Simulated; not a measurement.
## V4GaS8 (F-43m): vibrational entropy S against temperature, fitted and tested on a withheld row

System: V4GaS8 (F-43m), 4 V, 1 Ga and 8 S in the cell. Cell as run: a = 6.723, b = 6.723, c = 6.723 Å, angles 60.0, 60.0, 60.0°, 13 atoms. From the study “V4GaS8 (F-43m): from the cell to its phonons”.

Method: DFT PBEsol, scalar-relativistic, plane waves, PAW; PAW set soft_1. Settings shared by all rows: cutoff 420 eV, 6×6×6 k-mesh, 2×2×2 q-mesh, Methfessel-Paxton occupations, smearing width 0.2 eV, PAW set soft 1. Some magnetic starts kept moments in single points, but the one carried on lost them, and the others were not relaxed, so the runs shown are non-magnetic; if the real compound is magnetic, its cell and modes can differ much. The phonon runs are without spin polarisation, although the cell has an odd electron count. These are harmonic frequencies at zero temperature: anharmonic shifts, linewidths and thermal expansion are left out.

Harmonic thermodynamic functions per atom, from the density of states. Interpolated from a 2×2×2 q mesh.

Results; the value marked ? is withheld:

```
temperature (K)  vibrational entropy S (J/mol-atom/K)
              0                                  0.00
             50                                  1.29
            100                                  5.53
            200                                 15.33
            300                                     ?
            400                                 29.82
            500                                 35.01
            600                                 39.35
            700                                 43.06
            800                                 46.31
            900                                 49.19
           1000                                 51.78
```

Choose a law, fit it, and give the withheld vibrational entropy S (temperature = 300 K).

**Law.** At high temperature the harmonic entropy is S = 3R [ln(T/θ₀) + 1] + b/T², with kθ₀ the geometric mean of ħω, so S − 3R ln T is a straight line in 1/T² (3R = 24.943 J/(mol K), T in K). Only rows from 300 K up are used. In symbols, S − 3R ln T = c0 + c1 (10⁴/T²), with vibrational entropy S in J/mol-atom/K.

**Fit.** Least squares on 7 rows: the means are 0.026951 for 10⁴/T² and -120.232 for S − 3R ln T; the sums about the means are Sxx = 0.00210642 and Sxy = 0.0360676. So c1 = Sxy/Sxx = 17.1227 and c0 = -120.232 − c1 × 0.026951 = -120.693.

```
temperature (K)    10⁴/T²  S − 3R ln T  computed     fit  computed − fit
            400    0.0625    -119.6275     29.82  29.825          -0.005
            500      0.04    -120.0035     35.01  35.005           0.005
            600  0.027778    -120.2112     39.35  39.344           0.006
            700  0.020408    -120.3462     43.06  43.063          -0.003
            800  0.015625    -120.4269     46.31  46.311          -0.001
            900  0.012346    -120.4849     49.19  49.193          -0.003
           1000      0.01    -120.5229     51.78  51.781          -0.001
```

The intercept is 3R (1 − ln θ₀), so θ₀ = exp(1 − c0/3R) = 343 K, or 239 cm⁻¹.

**Prediction.** At temperature = 300 K, 10⁴/T² = 0.11111, the fit gives S − 3R ln T = -118.7905, so the law predicts 23.481 J/mol-atom/K. The computed value is 23.43 J/mol-atom/K, 0.051 below the prediction (0.2 % of it). The row lies beyond the fitted rows, so this is an extrapolation.

So the prediction fails: the law follows the fitted rows but not this one.

Measured cost: 9.6 s on 1 × NVIDIA GB200 (shared by up to 2 runs) with 16 threads of Arm Neoverse V2, shared host (DFPT phonons, PBEsol, V4GaS8, 13 atoms, k-mesh 6×6×6, cutoff 420 eV, q-mesh 2×2×2).

[Logs are printed without paths, hosts, clocks, repeated set-up lines and the standing remarks that a program may print on its own settings, such as how far it seeks lower states.]

[Hosts, paths, dates, database ids (printed as entryN), source tags and the programs' standing remarks are cut or masked in the printed files.]
